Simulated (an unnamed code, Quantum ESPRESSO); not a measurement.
# Screening and band shifts of 1T-BiSCl, 1 layer, part 6 of 6

How does 1T-BiSCl, 1 layer respond to a gate-like field without added charge?

Quantum ESPRESSO 7.5; plane-wave DFT, vdW-DF-cx, GBRV ultrasoft pseudopotentials made under PBE; geometry and cross-check by the unnamed code with PAW datasets.

So far. Step 14 (Density by pp.x): The density integrates to 28.000 electrons, as the 28 of the input ask. Step 19 (Cross-check with the unnamed code: field 0.1 V/Å): At 0.1 V/Å the unnamed code's dipole is 0.0589 e Å against 0.0598 from pw.x, under another functional.

### Step 22. Ground state, with mixing_beta = 0.1 and electron_maxstep = 80

A sensitivity test on the input.

Level of this step: plane-wave DFT, vdW-DF-cx, GBRV ultrasoft pseudopotentials made under PBE (Quantum ESPRESSO 7.5). input_dft overrides the functional of the files.

The input, f1.w0.in:

```
&control
  prefix = 'f1.w0'
  outdir = './out'
  pseudo_dir = './pseudo'
  calculation = 'scf'
  tprnfor = .true.
  tefield = .true.
  dipfield = .true.
/
&system
  ibrav = 0
  nat = 3
  ntyp = 3
  ecutwfc = 40
  ecutrho = 200
  input_dft = 'vdw-df-cx'
  occupations = 'smearing'
  smearing = 'fd'
  degauss = 0.004
  edir = 3
  emaxpos = 0.97
  eopreg = 0.04
  eamp = 0.00194469
/
&electrons
  conv_thr = 1e-09
  mixing_beta = 0.1
  electron_maxstep = 80
  mixing_mode = 'plain'
/
ATOMIC_SPECIES
  Cl  35.4500  cl_pbe_v1.4.uspp.F.UPF
  Bi  208.9804  bi_pbe_v1.uspp.F.UPF
  S   32.0600  s_pbe_v1.4.uspp.F.UPF
CELL_PARAMETERS angstrom
  4.07472293590053 0.00000000000000 0.00000000000000
  -2.03736146795027 3.52881357587297 -0.00000000000000
  0.00000000000000 -0.00000000000000 19.80923411790000
ATOMIC_POSITIONS crystal
  Cl  0.666666666667 0.333333333333 0.417635879536
  Bi  0.000000000000 0.000000000000 0.506333772830
  S   0.333333333333 0.666666666667 0.577946939634
K_POINTS automatic
  12 12 1 0 0 0
```

On the command line:

```bash
$ OMP_NUM_THREADS=1 mpirun -n 4 pw.x -nk 4 -in f1.w0.in > f1.w0.out
```

The program printed:

```text
[banner, memory and clock lines left out]
Program PWSCF v.7.5 starts
[citation notice left out]

[...]
bravais-lattice index     =            0
     lattice parameter (alat)  =       7.7001  a.u.
     unit-cell volume          =    1922.1669 (a.u.)^3
     number of atoms/cell      =            3
     number of atomic types    =            3
     number of electrons       =        28.00
     number of Kohn-Sham states=           18
     kinetic-energy cutoff     =      40.0000  Ry
     charge density cutoff     =     200.0000  Ry
     scf convergence threshold =      1.0E-09
     mixing beta               =       0.1000
     number of iterations used =            8  plain     mixing
     Exchange-correlation= VDW-DF-CX
                           (   1   4  27   0   1   0   0)

[...]
PseudoPot. # 1 for Cl read from file:
     ./pseudo/cl_pbe_v1.4.uspp.F.UPF
     Pseudo is Ultrasoft + core correction, Zval =  7.0
     Generated by new atomic code, or converted to UPF format
     Using radial grid of  909 points,  6 beta functions with:
                l(1) =   0
                l(2) =   0
                l(3) =   1
                l(4) =   1
                l(5) =   2
                l(6) =   2
     Q(r) pseudized with  8 coefficients,  rinner =    1.300   1.300   1.300
                                                       1.300   1.300

     PseudoPot. # 2 for Bi read from file:
     ./pseudo/bi_pbe_v1.uspp.F.UPF
     Pseudo is Ultrasoft + core correction, Zval = 15.0
     Generated by new atomic code, or converted to UPF format
     Using radial grid of  899 points,  6 beta functions with:
                l(1) =   0
                l(2) =   0
                l(3) =   1
                l(4) =   1
                l(5) =   2
                l(6) =   2
     Q(r) pseudized with  6 coefficients,  rinner =    1.000   1.000   1.000
                                                       1.000   1.000

     PseudoPot. # 3 for S  read from file:
     ./pseudo/s_pbe_v1.4.uspp.F.UPF
     Pseudo is Ultrasoft + core correction, Zval =  6.0
     Generated by new atomic code, or converted to UPF format
     Using radial grid of  907 points,  6 beta functions with:
                l(1) =   0
                l(2) =   0
                l(3) =   1
                l(4) =   1
                l(5) =   2
                l(6) =   2
     Q(r) pseudized with  8 coefficients,  rinner =    1.300   1.300   1.300
                                                       1.300   1.300

     atomic species   valence    mass     pseudopotential
     Cl                7.00    35.45000     Cl( 1.00)
     Bi               15.00   208.98040     Bi( 1.00)
     S                 6.00    32.06000     S ( 1.00)

     No symmetry found

[...]
number of k points=    74  Fermi-Dirac smearing, width (Ry)=  0.0040
[...]
Dense  grid:    91843 G-vectors     FFT dimensions: (  36,  36, 180)

     Smooth grid:    65779 G-vectors     FFT dimensions: (  32,  32, 160)

     Check: negative core charge=   -0.000004

     Initial potential from superposition of free atoms

     starting charge      26.9999, renormalised to      28.0000

     negative rho (up, down):  6.406E-02 0.000E+00

     %%%%%%%%%%%%%%%%%%%%%%%%%%%%%%%%%%%%%%%%%%%%%%%%%%%%%%%%%%%%%%%%%%%%%%%%
     %                                                                      %
     % You are using vdW-DF, which was implemented by the Thonhauser group. %
     % possible and the two reviews that describe the various versions:     %
     %                                                                      %
     %                                                                      %
     % If you are calculating stress with vdW-DF, please also cite:         %
     %                                                                      %
     %                                                                      %
     %%%%%%%%%%%%%%%%%%%%%%%%%%%%%%%%%%%%%%%%%%%%%%%%%%%%%%%%%%%%%%%%%%%%%%%%

     %%%%%%%%%%%%%%%%%%%%%%%%%%%%%%%%%%%%%%%%%%%%%%%%%%%%%%%%%%%%%%%%%%%%%%%%
     %                                                                      %
     %  vdW-DF NEWS:                                                        %
     %                                                                      %
     %  * vdW-DF3 is now available. DOI: 10.1021/acs.jctc.0c00471           %
     %    use with input_dft = 'vdW-DF3-opt1' or 'vdW-DF3-opt2'             %
     %                                                                      %
     %  * Unscreened and range-separated hybrid vdW-DF-cx functionals       %
     %    DOI: 10.1063/1.4986522 and 10.1088/1361-648X/ac2ad2               %
     %    use with input_dft = 'vdW-DF-cx0'    and 'vdW-DF-ahcx'            %
     %  * Unscreened and range-separated hybrid vdW-DF2-b86r functionals    %
     %    DOI: 10.1063/1.4986522 and DOI: 10.1103/PhysRevX.12.041003        %
     %    use with input_dft = 'vdW-DF2-br0' and 'vdW-DF2-ahbr'             %
     %                                                                      %
     %%%%%%%%%%%%%%%%%%%%%%%%%%%%%%%%%%%%%%%%%%%%%%%%%%%%%%%%%%%%%%%%%%%%%%%%

     Adding external electric field

     Computed dipole along edir(3) :
        Dipole                0.2652 Ry au,          0.6740 Debye
        Dipole field          0.0017 Ry au,

        E field amplitude [Ha a.u.]:  1.9447E-03
        Potential amp.        0.0152 Ry
        Total length         35.9367 bohr

     Starting wfcs are   17 randomized atomic wfcs +    1 random wfcs

     Self-consistent Calculation

     iteration #  1     ecut=    40.00 Ry     beta= 0.10
     Davidson diagonalization with overlap
     ethr =  1.00E-02,  avg # of iterations =  7.3

     negative rho (up, down):  6.332E-02 0.000E+00

     Adding external electric field

     Computed dipole along edir(3) :
        Dipole                0.0863 Ry au,          0.2194 Debye
        Dipole field          0.0006 Ry au,

        E field amplitude [Ha a.u.]:  1.9447E-03
        Potential amp.        0.0992 Ry
        Total length         35.9367 bohr

     total energy              =    -242.38770553 Ry
     estimated scf accuracy    <       0.50977625 Ry

     iteration #  2     ecut=    40.00 Ry     beta= 0.10
[...]
negative rho (up, down):  6.227E-02 0.000E+00

[...]
Dipole                0.0043 Ry au,          0.0109 Debye
[...]
E field amplitude [Ha a.u.]:  1.9447E-03
[...]
total energy              =    -242.33329520 Ry
     estimated scf accuracy    <       0.23550136 Ry

     iteration #  3     ecut=    40.00 Ry     beta= 0.10
[...]
negative rho (up, down):  6.122E-02 0.000E+00

[...]
Dipole                0.1860 Ry au,          0.4727 Debye
[...]
E field amplitude [Ha a.u.]:  1.9447E-03
[...]
total energy              =    -242.29883008 Ry
     estimated scf accuracy    <       0.08999130 Ry

     iteration #  4     ecut=    40.00 Ry     beta= 0.10
[...]
negative rho (up, down):  6.096E-02 0.000E+00

[...]
Dipole                0.0799 Ry au,          0.2031 Debye
[...]
E field amplitude [Ha a.u.]:  1.9447E-03
[...]
total energy              =    -242.30760726 Ry
     estimated scf accuracy    <       0.02408534 Ry

     iteration #  5     ecut=    40.00 Ry     beta= 0.10
[...]
negative rho (up, down):  6.106E-02 0.000E+00

[...]
Dipole                0.1166 Ry au,          0.2963 Debye
[...]
E field amplitude [Ha a.u.]:  1.9447E-03
[...]
total energy              =    -242.30776292 Ry
     estimated scf accuracy    <       0.01391658 Ry

     iteration #  6     ecut=    40.00 Ry     beta= 0.10
[...]
negative rho (up, down):  6.093E-02 0.000E+00

[...]
Dipole                0.1033 Ry au,          0.2627 Debye
[...]
E field amplitude [Ha a.u.]:  1.9447E-03
[...]
total energy              =    -242.30934922 Ry
     estimated scf accuracy    <       0.00140960 Ry

[...]
iteration # 16     ecut=    40.00 Ry     beta= 0.10
[...]
negative rho (up, down):  6.132E-02 0.000E+00

[...]
Dipole                0.1131 Ry au,          0.2874 Debye
[...]
E field amplitude [Ha a.u.]:  1.9447E-03
[...]
total energy              =    -242.30945725 Ry
     estimated scf accuracy    <       0.00000002 Ry

     iteration # 17     ecut=    40.00 Ry     beta= 0.10
[...]
negative rho (up, down):  6.131E-02 0.000E+00

[...]
Dipole                0.1131 Ry au,          0.2874 Debye
[...]
E field amplitude [Ha a.u.]:  1.9447E-03
[...]
total energy              =    -242.30945770 Ry
     estimated scf accuracy    <       0.00000002 Ry

     iteration # 18     ecut=    40.00 Ry     beta= 0.10
[...]
negative rho (up, down):  6.131E-02 0.000E+00

[...]
Dipole                0.1130 Ry au,          0.2873 Debye
[...]
E field amplitude [Ha a.u.]:  1.9447E-03
[...]
total energy              =    -242.30945808 Ry
     estimated scf accuracy    <          1.9E-09 Ry

     iteration # 19     ecut=    40.00 Ry     beta= 0.10
[...]
negative rho (up, down):  6.129E-02 0.000E+00

[...]
Dipole                0.1131 Ry au,          0.2873 Debye
[...]
E field amplitude [Ha a.u.]:  1.9447E-03
[...]
End of self-consistent calculation

          k = 0.0000 0.0000 0.0000 (  8241 PWs)   bands (ev):

   -25.6828 -25.6694 -25.6694 -25.6610 -25.6610 -17.7168 -15.8594 -11.3490
    -5.1833  -5.1604  -5.1604  -4.3326  -4.3326  -3.6943  -1.6648  -0.1690
    -0.1690   2.3012

          k = 0.0000 0.0962 0.0000 (  8231 PWs)   bands (ev):

   -25.6818 -25.6703 -25.6674 -25.6620 -25.6610 -17.6838 -15.8155 -11.4176
    -5.4790  -5.2354  -5.1292  -4.5458  -4.3579  -3.5340  -1.4048  -0.2147
    -0.0615   2.4038

[...]
the Fermi energy is    -2.4610 ev

!    total energy              =    -242.30945986 Ry
     estimated scf accuracy    <          3.5E-10 Ry
     smearing contrib. (-TS)   =      -0.00000000 Ry
     internal energy E=F+TS    =    -242.30945986 Ry

     The total energy is F=E-TS. E is the sum of the following terms:
     one-electron contribution =    -803.33666439 Ry
     hartree contribution      =     406.59536828 Ry
     xc contribution           =     -81.88446819 Ry
     ewald contribution        =     236.31666058 Ry
     electric field correction =      -0.00035615 Ry

     convergence has been achieved in  19 iterations

     negative rho (up, down):  6.129E-02 0.000E+00

     Forces acting on atoms (cartesian axes, Ry/au):

     atom    1 type  1   force =     0.00000002   -0.00000005    0.00437262
     atom    2 type  2   force =    -0.00000004    0.00000007    0.00030103
     atom    3 type  3   force =     0.00000003   -0.00000002   -0.00467366

     Total force =     0.006407     Total SCF correction =     0.000055

[...]
```

Beside the run it was changed from:

| quantity | this run | unchanged run | difference |
| --- | --- | --- | --- |
| dipole along the normal (e·Å) | 0.05981 | 0.05979 | 2.1e-5 |
| free energy (eV) | -3296.788 | -3296.788 | -2.7e-7 |
| SCF iterations | 19 | 8 |  |

The free energy moves by -9.1e-05 meV an atom.

This run starts from superposed atoms, the unchanged one from a saved density, so their iteration counts don't compare.

The physical values in this table stay within 0.05 %.

### Step 23. The arithmetic

α = Δp/E = (0.05979 − (0.02296)) e Å / 0.1 V/Å = 0.3683 e Å²/V; times e/(4πε₀) = 14.40 V Å this is 5.303 Å³. With A = 14.379 Å², 4πα/A = 4.635 Å.

### Step 24. Outcome

```yaml
polarisability_along_the_normal_a_cell: 5.30 Å³
sheet_polarisability_4pi_alpha_a: 4.63 Å
dipole_without_a_field: 0.023 e·Å
kohn_sham_ionisation_potential_upper_face: 6.83 eV
gap_along_the_path_at_0_v_a: 1.76 eV
gap_along_the_path_at_0p2_v_a: 1.74 eV
gap_along_the_path_at_0p3_v_a: 1.73 eV
```

The sheet answers a field with a polarisability of 5.30 Å³ a cell, or 4πα/A = 4.63 Å (vdW-DF-cx, GBRV ultrasoft (made under PBE)). In pw.x the dipole follows the field linearly over the range tried. A perfect conductor 4.63 Å thick would screen alike; the outer atoms lie 3.18 Å apart. At 0.1 V/Å the sheet takes 0.463 eV off the potential drop. At 0.2 V/Å the gap along the path goes from 1.76 to 1.74 eV. Quantum ESPRESSO and the unnamed code give 5.304 and 5.279 Å³ for the polarisability (pw.x from 0 and 0.1 V/Å, the unnamed code from ±0.1 V/Å, under PBE), which agree. The ions stay at their zero-field places, so this is the electrons' response alone. Semilocal gaps are too small, and in strong fields empty levels can belong to the vacuum. Spin-orbit coupling is left out; depending on the atoms that carry the levels of interest, it can split and shift them by tenths of an eV to an eV or more.

[Logs are printed without paths, hosts, clocks, repeated set-up lines and the standing remarks that a program may print on its own settings, such as how far it seeks lower states.]

[Hosts, paths, dates, database ids (printed as entryN), source tags and the programs' standing remarks are cut or masked in the printed files.]

[Maps of the electrostatic potential energy from the unnamed code leave out the sawtooth potential of an applied field or a dipole correction, so their vacuum need not be flat; planar profiles and work functions include it.]
